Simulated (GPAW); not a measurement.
Consider CaNi2P2 (I4/mmm).

```
Ni Ca P
1.0
    -1.94466    1.94466    4.65563
     1.94466   -1.94466    4.65563
     1.94466    1.94466   -4.65563
Ni Ca P
2 1 2
Cartesian
  1.9447 0.0000 2.3278
  0.0000 1.9447 2.3278
  0.0000 0.0000 0.0000
  0.0000 0.0000 3.4974
  0.0000 0.0000 5.8138
```

Absorber: atom 4, with 4 Ni at 2.27 Å and 1 P at 2.32 Å (5-fold, site symmetry 4mm). Method: GPAW, LDA, excited-electron core hole (neutral cell), 25-atom cell with 7.7 Å between holes, 4×4×4 k points, dipole transitions, Gaussian full width 0.9 eV up to 4 eV, rising linearly to 3.5 eV at 25 eV.

Question: Where do the maxima of the P K edge fall?

Main maxima up to 24 eV above the zero (height): 1.0 eV (1.40), 4.5 eV (1.81), 7.8 eV (1.35), 13.7 eV (0.84) and 18.4 eV (0.88). A K edge sees empty p states on the absorber. The total-energy difference is 2131.46 eV. The functional leaves an error in such absolute values: in the free atom LDA prices this hole 8.5 eV below PBE (computed apart), and PBE is itself good to a few eV.

The P K spectrum (energy from the lowest empty level; intensity scaled to a mean of 1 over the first 20 eV; polarised curves are means over the symmetry-equivalent atoms):

| E (eV) | isotropic | ε ⊥ c | ε ∥ c |
| --- | --- | --- | --- |
| -2.00 | 0.00 | 0.00 | 0.00 |
| -1.25 | 0.00 | 0.00 | 0.00 |
| -0.50 | 0.09 | 0.10 | 0.07 |
| 0.25 | 0.74 | 0.74 | 0.74 |
| 1.00 | 1.40 | 0.83 | 2.54 |
| 1.75 | 1.00 | 0.71 | 1.60 |
| 2.50 | 0.96 | 0.53 | 1.83 |
| 3.25 | 1.09 | 0.74 | 1.78 |
| 4.00 | 1.64 | 1.46 | 1.98 |
| 4.75 | 1.71 | 1.72 | 1.68 |
| 5.50 | 1.19 | 1.38 | 0.80 |
| 6.25 | 1.01 | 1.19 | 0.65 |
| 7.00 | 1.19 | 1.30 | 0.95 |
| 7.75 | 1.35 | 1.50 | 1.04 |
| 8.50 | 1.28 | 1.47 | 0.90 |
| 9.25 | 1.09 | 1.25 | 0.76 |
| 10.00 | 0.86 | 0.97 | 0.64 |
| 10.75 | 0.71 | 0.78 | 0.56 |
| 11.50 | 0.64 | 0.69 | 0.55 |
| 12.25 | 0.70 | 0.71 | 0.68 |
| 13.00 | 0.80 | 0.72 | 0.96 |
| 13.75 | 0.84 | 0.66 | 1.18 |
| 14.50 | 0.81 | 0.61 | 1.19 |
| 15.25 | 0.79 | 0.64 | 1.09 |
| 16.00 | 0.80 | 0.71 | 0.98 |
| 16.75 | 0.83 | 0.81 | 0.89 |
| 17.50 | 0.87 | 0.88 | 0.84 |
| 18.25 | 0.88 | 0.89 | 0.86 |
| 19.00 | 0.87 | 0.86 | 0.90 |
| 19.75 | 0.83 | 0.80 | 0.90 |
| 20.50 | 0.78 | 0.74 | 0.87 |
| 21.25 | 0.75 | 0.71 | 0.82 |
| 22.00 | 0.73 | 0.71 | 0.76 |
| 22.75 | 0.72 | 0.73 | 0.69 |
| 23.50 | 0.72 | 0.76 | 0.62 |
| 24.25 | 0.72 | 0.80 | 0.56 |
| 25.00 | 0.72 | 0.82 | 0.52 |
| 25.75 | 0.72 | 0.84 | 0.50 |
| 26.50 | 0.73 | 0.84 | 0.49 |
| 27.25 | 0.72 | 0.83 | 0.49 |
| 28.00 | 0.69 | 0.79 | 0.49 |
| 28.75 | 0.65 | 0.74 | 0.48 |
| 29.50 | 0.60 | 0.67 | 0.47 |
| 30.25 | 0.57 | 0.62 | 0.47 |
| 31.00 | 0.55 | 0.58 | 0.50 |
| 31.75 | 0.57 | 0.57 | 0.57 |

The hole lies in one spin channel, while the script sums the empty states of both and takes the lower zero; where the two channels are split, this blurs and shifts the curve. The starting moments shrank to 0.00 μB or less, so this is hardly a magnetic state. The mesh is coarse (0.26 Å⁻¹ between points), so small maxima may be mesh ripples. Lifetime broadening is put in by hand, and intensities beyond about 20 eV depend on it and on the partial waves; weight that the partial waves miss at high energy is lost. The structure is a computed Materials Project entry and may be a hypothetical form.

Run times and hardware (GPAW, LDA, spin-polarised, CaNi2P2, cutoff 430 eV), all on 4 MPI ranks of Arm Neoverse V1, shared host:

| run | atoms | k-mesh | spectrum's k-mesh | empty bands | core hole | wall time |
| --- | --- | --- | --- | --- | --- | --- |
| SCF | 5 | 9×9×9 | – | – | – | 1.7 min |
| core-level spectrum | 25 | 3×3×3 | 4×4×4 | 262 | XCH | 24 min |

[Banner, clock and machine lines of the logs are left out without a mark of their own.]

[Logs are printed without paths, hosts, clocks, repeated set-up lines and the standing remarks that a program may print on its own settings, such as how far it seeks lower states.]

[Hosts, paths, dates, database ids (printed as entryN), source tags and the programs' standing remarks are cut or masked in the printed files.]

[Lists of maxima count a maximum above −3 eV only where it reaches 4 % of the highest in the window and stands out from its surroundings by 2 % of it (1.5 % where it reaches 55 %); shoulders and weaker maxima are passed over, and of the rest the first, up to two pre-edge ones and the few strongest are named.]
